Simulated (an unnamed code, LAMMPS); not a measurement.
# Ionic liquid ethylpyridinium acetate at 400 K (225 atoms): a short ab initio trajectory

Aim: follow ionic liquid ethylpyridinium acetate at 400 K (225 atoms) for a short time with forces from DFT, then look at structure and electrons in the last frame.

Method: Kohn-Sham DFT, r2SCAN+D3(BJ), PAW (set soft_2), plane waves, in the unnamed code.

## 1. The structure

The cell holds 225 atoms: 81 C, 9 N, 117 H and 18 O. Cell: a = 13.259 Å, b = 13.259 Å, c = 13.259 Å, α = 90.0°, β = 90.0°, γ = 90.0°. 9 ethylpyridinium, 9 acetate placed at random, at 1.07 g/cm³; overlaps pushed apart, then 10 ps at 700 K with MMFF94 bonds, angles, torsions, charges and radii (Halgren, J. Comput. Chem. 17, 490 (1996)) in harmonic and 12-6 forms; charges of ions scaled by 0.8. Snapshot after 30 ps at 400 K and fixed volume.

Before any run, some limits are plain. The network of contacts between molecules at the start is that of the classical potential that made the cell. The density was typed from a rule of thumb and may lie off the real one at this temperature. Only the Γ point is sampled, in a cell whose shortest periodic width is 13 Å.

## 2. The classical run that made the cell

A classical potential makes the cell.

This step: classical MD, MMFF94 bonds, angles, torsions, charges and radii (Halgren, J. Comput. Chem. 17, 490 (1996)) in harmonic and 12-6 forms; charges of ions scaled by 0.8 (LAMMPS 22 Jul 2025 - Update 4).

The input, in.lmp:

```
# ionic liquid ethylpyridinium acetate
units real
atom_style full
boundary p p p
bond_style harmonic
angle_style harmonic
dihedral_style opls
improper_style harmonic
special_bonds lj 0 0 0.5 coul 0 0 0.75
read_data data.lmp
neigh_modify delay 0 every 1 check yes one 4000
comm_modify cutoff 12.0
timestep 0.5
thermo_style custom step time temp pe press density
thermo_modify norm yes
# push overlapping molecules apart
pair_style soft 2.6
pair_coeff * * 0.0
variable a equal ramp(1,60)
fix ad all adapt 1 pair soft a * * v_a
velocity all create 700 575300 mom yes dist gaussian
fix lim all nve/limit 0.03
fix lan all langevin 700 700 50 575301 zero yes
thermo 1000
run 3000 post no
unfix ad
pair_style lj/cut/coul/long 9.0
pair_modify mix arithmetic tail yes
pair_coeff 1 1 0.0678 3.3680   # C
pair_coeff 2 2 0.0721 3.1460   # N
pair_coeff 3 3 0.0678 3.5860   # C
pair_coeff 4 4 0.0216 2.5400   # H
pair_coeff 5 5 0.0678 3.4070   # C
pair_coeff 6 6 0.0763 3.0960   # O
# [... 18 lines left out ...]
compute msd all msd com yes
thermo 7500
fix md all nvt temp 400 400 100
run 30000 post no
print "== T400: mean square displacement over the hold $(c_msd[4]:%.2f) A^2"
unfix md
uncompute msd
write_dump all custom T400.dump id type xs ys zs modify sort id
```

Launch:

```sh
$ lmp -in in.lmp -log none -nocite
```

Output:

```text
LAMMPS (22 Jul 2025 - Update 4)
Reading data file ...
  orthogonal box = (0 0 0) to (13.25922 13.25922 13.25922)
  225 atoms
  orthogonal box = (0 0 0) to (13.25922 13.25922 13.25922)
  216 bonds
  351 angles
  351 dihedrals
  63 impropers
   Step          Time           Temp          PotEng         Press         Density
         0   0              700            0.184935      -7572.3289      1.0719998
      1000   500            576.7696       1.9681937      17295.814      1.0719998
      2000   1000           643.35327      1.887958       18044.911      1.0719998
      3000   1500           525.64098      1.9183611      28781.152      1.0719998
PPPM initialization ...
  G vector (1/distance) = 0.26987593
  grid = 6 6 6
  estimated relative force accuracy = 6.1726894e-05
   Step          Time           Temp          PotEng         Press         Density
      3000   1500           525.64098      1.3792446      31553.405      1.0719998
      3100   1550           525.64098     -2.1276373      11892.518      1.0719998
      3200   1600           525.64098     -2.4352871      7314.5974      1.0719998
      3300   1650           525.64098     -2.4934595      8139.1191      1.0719998
[... 2 lines left out ...]
  Energy initial, next-to-last, final =
      1.37924455148592   -2.4931827060247  -2.49345953081897
  Force two-norm initial, final = 814.40461 12.384233
  Iterations, force evaluations = 300 598
   Step          Time           Temp          PotEng         Press         Density
         0   0              700           -2.4934595      10422.118      1.0719998
      1000   500            602.07838     -0.62463155     2682.2467      1.0719998
      2000   1000           626.87907     -0.96138304     11614.743      1.0719998
   Step          Time           Temp          PotEng         Press         Density
      2000   1000           626.87907     -0.96138304     11614.743      1.0719998
[... 5 lines left out ...]
   Step          Time           Temp          PotEng         Press         Density
[... 4 lines left out ...]
   Step          Time           Temp          PotEng         Press         Density
[... 2 lines left out ...]
     30000   29000          432.69562     -1.5101334      5621.2169      1.0719998
     37500   36500          448.16747     -1.489201      -1987.0124      1.0719998
     45000   44000          410.91222     -1.4900893      4877.2054      1.0719998
     47000   46000          395.75303     -1.51205        3056.8358      1.0719998
== T400: mean square displacement over the hold 10.10 A^2
```

The input also reads data.lmp (atoms, bonds and types; not printed here).

## 3. Single point at the start

A single point comes first, to see the forces before anything moves.

The input, input.yaml:

```yaml
crystal:
  lattice:
    - [13.25922, 0.0, 0.0]
    - [0.0, 13.25922, 0.0]
    - [0.0, 0.0, 13.25922]
  atoms:
    - { symbol: C, position: [0.45282, 0.29424, 0.32866] }
    - { symbol: C, position: [0.45511, 0.40564, 0.34655] }
    - { symbol: "N", position: [0.55642, 0.44759, 0.36621] }
    - { symbol: C, position: [0.61339, 0.49259, 0.29386] }
    - { symbol: C, position: [0.70841, 0.53438, 0.31691] }
    - { symbol: C, position: [0.73644, 0.53775, 0.42327] }
    - { symbol: C, position: [0.67453, 0.49552, 0.49119] }
    - { symbol: C, position: [0.58389, 0.45022, 0.46435] }
    - { symbol: H, position: [0.51487, 0.25705, 0.37497] }
    - { symbol: H, position: [0.3831, 0.26425, 0.35281] }
    - { symbol: H, position: [0.47029, 0.27258, 0.25251] }
    - { symbol: H, position: [0.4072, 0.43354, 0.40518] }
    - { symbol: H, position: [0.43167, 0.43876, 0.27489] }
    - { symbol: H, position: [0.58458, 0.49107, 0.21765] }
    - { symbol: H, position: [0.76284, 0.55526, 0.26456] }
    - { symbol: H, position: [0.80606, 0.56974, 0.45147] }
    - { symbol: H, position: [0.6941, 0.50339, 0.57381] }
    - { symbol: H, position: [0.53948, 0.39496, 0.51092] }
    - { symbol: C, position: [0.45196, 0.45049, 0.03313] }
    - { symbol: C, position: [0.47166, 0.56385, 0.03325] }
    - { symbol: "N", position: [0.38304, 0.62289, 0.99712] }
    - { symbol: C, position: [0.38663, 0.68285, 0.91869] }
    - { symbol: C, position: [0.30131, 0.74225, 0.88989] }
    - { symbol: C, position: [0.20681, 0.73006, 0.93392] }
    - { symbol: C, position: [0.21004, 0.66986, 0.02089] }
    - { symbol: C, position: [0.29482, 0.61358, 0.04729] }
    - { symbol: H, position: [0.51325, 0.40808, 0.05557] }
    - { symbol: H, position: [0.39113, 0.43904, 0.08816] }
    - { symbol: H, position: [0.42122, 0.43464, 0.95778] }
    - { symbol: H, position: [0.53574, 0.57615, 0.98243] }
    - { symbol: H, position: [0.48569, 0.59008, 0.10918] }
    - { symbol: H, position: [0.45758, 0.68728, 0.87963] }
    [... 187 atom lines left out ...]
    - { symbol: C, position: [0.7699, 0.50346, 0.04962] }
    - { symbol: O, position: [0.69483, 0.54998, 0.08598] }
    - { symbol: O, position: [0.78033, 0.4162, 0.01247] }
    - { symbol: H, position: [0.85526, 0.64345, 0.05939] }
    - { symbol: H, position: [0.92821, 0.53256, 0.10858] }
    - { symbol: H, position: [0.91748, 0.55216, 0.97932] }
kpoints:
  mp_grid: { grid: [1, 1, 1] }
hamiltonian:
  xc: r2scan
  dispersion: d3bj
scf:
  occupations: { method: fixed }
output:
  forces: true
  stress: true
```

Launch:

```sh
$ dft run input.yaml --threads 4 --pin off --max-ram 8192MiB --backend cpu --events-out ev --progress --plain --runs-dir out
```

Output:

```text
Warning: the engine holds no damping parameters fitted to this dispersion correction and functional, so the run takes those fitted to r2scan beside the three-body term, which d3bj leaves out (hamiltonian.dispersion, under Limitations)
Engine: dft, aarch64-unknown-linux-gnu
Pseudopotentials: kind: paw
Pseudopotential: C, paw, valence charge 4, recommended cutoff 500 eV (meta_gga), C.paw
Pseudopotential: N, paw, valence charge 5, recommended cutoff 500 eV (meta_gga), N.paw
Pseudopotential: H, paw, valence charge 1, recommended cutoff 500 eV (meta_gga), H.paw
Pseudopotential: O, paw, valence charge 6, recommended cutoff 500 eV (meta_gga), O.paw
[... 6 lines on functional and potentials left out ...]
Crystal: 225 atoms, lattice volume = 2331.063 Å³
Basis set: ecut = 500 eV, 59085 PW (Γ), exchange–correlation on 400×400×400 points (64 copies of the dense FFT grid, shifted against one another)
Bands: 522, of which v1, the nominal top of the filled ones, is band 297 counted from 1 (296 counted from 0)
Symmetry: 1 space group operations
Space group: P1 (ITA 1), of the structure as read, at distance tolerance 1.3e-4 Å
k-points: 1
[... 12 lines on functional and potentials left out ...]
Initial density: superposition of atomic densities (neutral atoms: chi_scale 0, normalization atom), corrected by the library's trained network
Initial wavefunctions: pseudopotential atomic-orbital guess
Functional: x = r2scan, c = r2scan; τ floored in thin density (d = 2e-4 eV/Å³)
SCF iter   1: F=—  HF=-35948.708140 eV  |F-HF|=—  |Δ(HF+E_count)|=         —  Δρ=1.12e-2  dr2=5.52e0  dr2_τ=2.07e1  ethr=1.77e-3  ⟨swp⟩=5.0  Hψ=1641  notcnv=0  defer=222
preconditioner: auto → Resta (q_TF=auto, 2.172 Å⁻¹)  ε∞=2.3  [insulator: Δε(μ)=2.742 eV  Ē_g=15.837 eV  n_scr=436 (ndim 8)  ℏωp=18.2 eV  f_vac=0.216  ε∞_Penn≈2.3]
SCF iter   2: F=—  HF=-35944.942899 eV  |F-HF|=—  |Δ(HF+E_count)|=    3.77e0  Δρ=5.80e-3  dr2=9.82e-1  dr2_τ=1.02e-1  ethr=9.30e-4  ⟨swp⟩=2.0  Hψ=815  notcnv=0  defer=220
SCF iter   3: F=—  HF=-35944.614530 eV  |F-HF|=—  |Δ(HF+E_count)|=   3.28e-1  Δρ=2.47e-3  dr2=2.27e-1  dr2_τ=1.91e-2  ethr=1.65e-4  ⟨swp⟩=2.0  Hψ=687  notcnv=0  defer=88
automatic band count: iteration 3 solves 388 bands in place of 522: the levels show a gap, and the empty bands left out lie too high to hold charge; the band table lists the bands solved (type scf.n_extra_bands for more)
SCF iter   4: F=—  HF=-35944.552636 eV  |F-HF|=—  |Δ(HF+E_count)|=   6.19e-2  Δρ=1.11e-3  dr2=3.10e-2  dr2_τ=3.69e-3  ethr=3.82e-5  ⟨swp⟩=3.0  Hψ=593  notcnv=0  defer=89
SCF iter   5: F=—  HF=-35944.554494 eV  |F-HF|=—  |Δ(HF+E_count)|=   1.86e-3  Δρ=5.55e-4  dr2=6.99e-3  dr2_τ=8.77e-4  ethr=5.21e-6  ⟨swp⟩=3.0  Hψ=686  notcnv=0  defer=89
SCF iter   6: F=—  HF=-35944.554728 eV  |F-HF|=—  |Δ(HF+E_count)|=   2.34e-4  Δρ=2.39e-4  dr2=1.21e-3  dr2_τ=1.45e-4  ethr=1.18e-6  ⟨swp⟩=3.0  Hψ=614  notcnv=0  defer=88
SCF iter   7: F=—  HF=-35944.555171 eV  |F-HF|=—  |Δ(HF+E_count)|=   4.44e-4  Δρ=7.38e-5  dr2=1.46e-4  dr2_τ=1.68e-5  ethr=2.03e-7  ⟨swp⟩=3.0  Hψ=607  notcnv=0  defer=85
SCF iter   8: F=—  HF=-35944.555248 eV  |F-HF|=—  |Δ(HF+E_count)|=   7.72e-5  Δρ=2.19e-5  dr2=1.34e-5  dr2_τ=1.20e-6  ethr=2.46e-8  ⟨swp⟩=2.0  Hψ=591  notcnv=0  defer=85
SCF iter   9: F=—  HF=-35944.552041 eV  |F-HF|=—  |Δ(HF+E_count)|=   3.21e-3  Δρ=1.22e-5  dr2=3.50e-6  dr2_τ=4.54e-7  ethr=2.26e-9  ⟨swp⟩=3.0  Hψ=592  notcnv=0  defer=85
SCF iter  10: F=—  HF=-35944.552043 eV  |F-HF|=—  |Δ(HF+E_count)|=   1.57e-6  Δρ=5.14e-6  dr2=6.27e-7  dr2_τ=7.70e-8  ethr=5.88e-10  ⟨swp⟩=3.0  Hψ=601  notcnv=0  defer=85
SCF iter  11: F=—  HF=-35944.552043 eV  |F-HF|=—  |Δ(HF+E_count)|=   6.76e-7  Δρ=2.17e-6  dr2=1.25e-7  dr2_τ=1.64e-8  ethr=1.06e-10  ⟨swp⟩=3.0  Hψ=604  notcnv=0  defer=85
SCF iter  12: F=-35944.552043 eV  HF=-35944.552043 eV  |F-HF|=2.89e-8  |Δ(HF+E_count)|=   1.17e-7  Δρ=8.61e-7  dr2=1.87e-8  dr2_τ=2.72e-9  ethr=1.68e-11  ⟨swp⟩=4.0  Hψ=1140  notcnv=0
SCF 1 converged in 12 iterations: F = -35944.552043 eV  dr2 = 1.87e-8
  greatest PAW one-centre occupation: 0.880 electrons in one spin orbital (limit 2), on the O atom at site 172 (counted from 0), in its partial waves of l = 0
SCF converged after 12 iterations
Free energy (F): -35944.552043 eV
Harris-Foulkes:  -35944.552043 eV  (|F-HF|=2.89e-8)
Internal energy: -35944.552043 eV  (E = F + TS)
E sigma→0 (E₀):  -35944.552043 eV
Fermi energy:    0.625009 eV
--- Per-component energies (eV) ---
  E_band       = -4898.699114
  E_kinetic    = 13305.856014
  E_local      = -41096.803022  (includes V_loc(G=0)·N_el)
  E_nonlocal   = 3655.113674
  E_hartree    = 14792.539042
  E_xc         = -6701.822115
  E_vxc        = -9430.814306  (∫ρ·V_xc dr)
  E_paw        = -12286.502008  (= ΣΔE_a)
  E_vpaw       = -1487.911980  (= ΣTr[D̂ρ^β])
  E_aug_tail   = -0.038208  (compensation charges beyond the density's cutoff)
  E_vtau       = 570.820511  (kinetic-family band-sum trace: ∫τ·v_τ [+ j·A + Jᵃ·Aᵃ] dr)
  E_ewald      = -7603.883501
  E_disp       = -6.164228  (pairwise vdW)
  E_core_change = -2.847690  (= ΣΔE_core)
  E_smearing   = -0.000000  (= −TS)
  E_closure    = 0.000000  (closes the sum)
  Σ components = -35944.552043   (vs F -35944.552043, Δ=0.00e0)
--- Forces (eV/Å), atoms counted from 1 ---
  atom   1  C      2.59704922    -0.94777542     1.63485578
  atom   2  C      0.03249225     0.43248078    -1.96339685
  atom   3  N      0.45571293     0.94454277     0.63246482
  atom   4  C      1.22944676     0.15012168     0.13553047
  atom   5  C     -1.25480586    -1.16140815     3.49521348
  atom   6  C      0.11628057     0.35402228    -3.13904132
  atom   7  C     -1.25014481    -0.25710457     3.25127205
  atom   8  C      0.20574349    -1.81239003    -0.06259015
  atom   9  H     -1.03339718     0.40077050    -0.43393348
  atom  10  H     -1.07978942    -0.39009457     0.02844109
  atom  11  H     -0.18274563     0.10807715    -0.53730849
  atom  12  H     -0.48551173    -0.10901369     0.37505110
  atom  13  H     -0.24509700     0.45669573     0.30048928
  atom  14  H      0.13193802    -0.02778230    -0.07470344
[...]
atom 224  H     -1.02678632     0.61566482    -0.33150267
  atom 225  H     -0.72239616     0.05029495     0.50720863
  max |Σ_I F_I| component: 1.74e-4 eV/Å
--- Stress (GPa, compression-positive) ---
       -1.131780       0.320468      -1.091195
        0.320468       0.881639      -0.226963
       -1.091195      -0.226963      -0.297914
  P = ⅓ Tr σ = -0.1827 GPa (-1.827 kbar)
```

The job ended after 1.7 min (4 threads of Arm Neoverse V1, shared host; peak memory 6.3 GiB).

In the SCF lines HF is the Harris–Foulkes energy and dr2 the Hartree energy of the density residual, in eV; the loop may stop once dr2 is under the threshold and the program's other checks hold. Hψ counts applications of the Hamiltonian.

Notices of the run: dispersion damping borrowed.

Read from the output:

| Quantity | Value |
| --- | --- |
| free energy | -35944.5520 eV |
| free energy per atom | -159.7536 eV/atom |
| SCF cycles | 12 |
| pressure | -0.1827 GPa |
| r.m.s. force component | 1.081 eV/Å |
| longest force | 4.947 eV/Å |
| Fermi energy | 0.625 eV |

The r.m.s. force component of 1.1 eV/Å and the pressure of -0.18 GPa set the starting point.

Neighbours are counted within 1.34 Å (H-C), 1.85 Å (C-C), 1.68 Å (C-O), 1.79 Å (C-N).

Length of the force by element and coordination:

```
element  coordination  atoms  mean length of the force (eV/Å)  spread  least  most
      C           all     81                             2.30   0.913  0.498  4.95
      C             3     54                             2.31   0.911  0.498  4.95
      C             4     27                             2.28   0.918  0.578  3.84
      H           all    117                             1.16   0.696  0.154  3.38
      N           all      9                             1.76   0.911  0.617  3.81
      O           all     18                             1.40   0.697  0.431  3.31
```

(Continued in part 2 of 3.)

[Logs are printed without paths, hosts, clocks, repeated set-up lines and the standing remarks that a program may print on its own settings, such as how far it seeks lower states.]

[Hosts, paths, dates, database ids (printed as entryN), source tags and the programs' standing remarks are cut or masked in the printed files.]

[The MMFF94 radii named for the starting cell were scaled by 0.96; in molecules described by MMFF94, hydrogen bound to N, O or S took a small fixed 12-6 site in their place.]
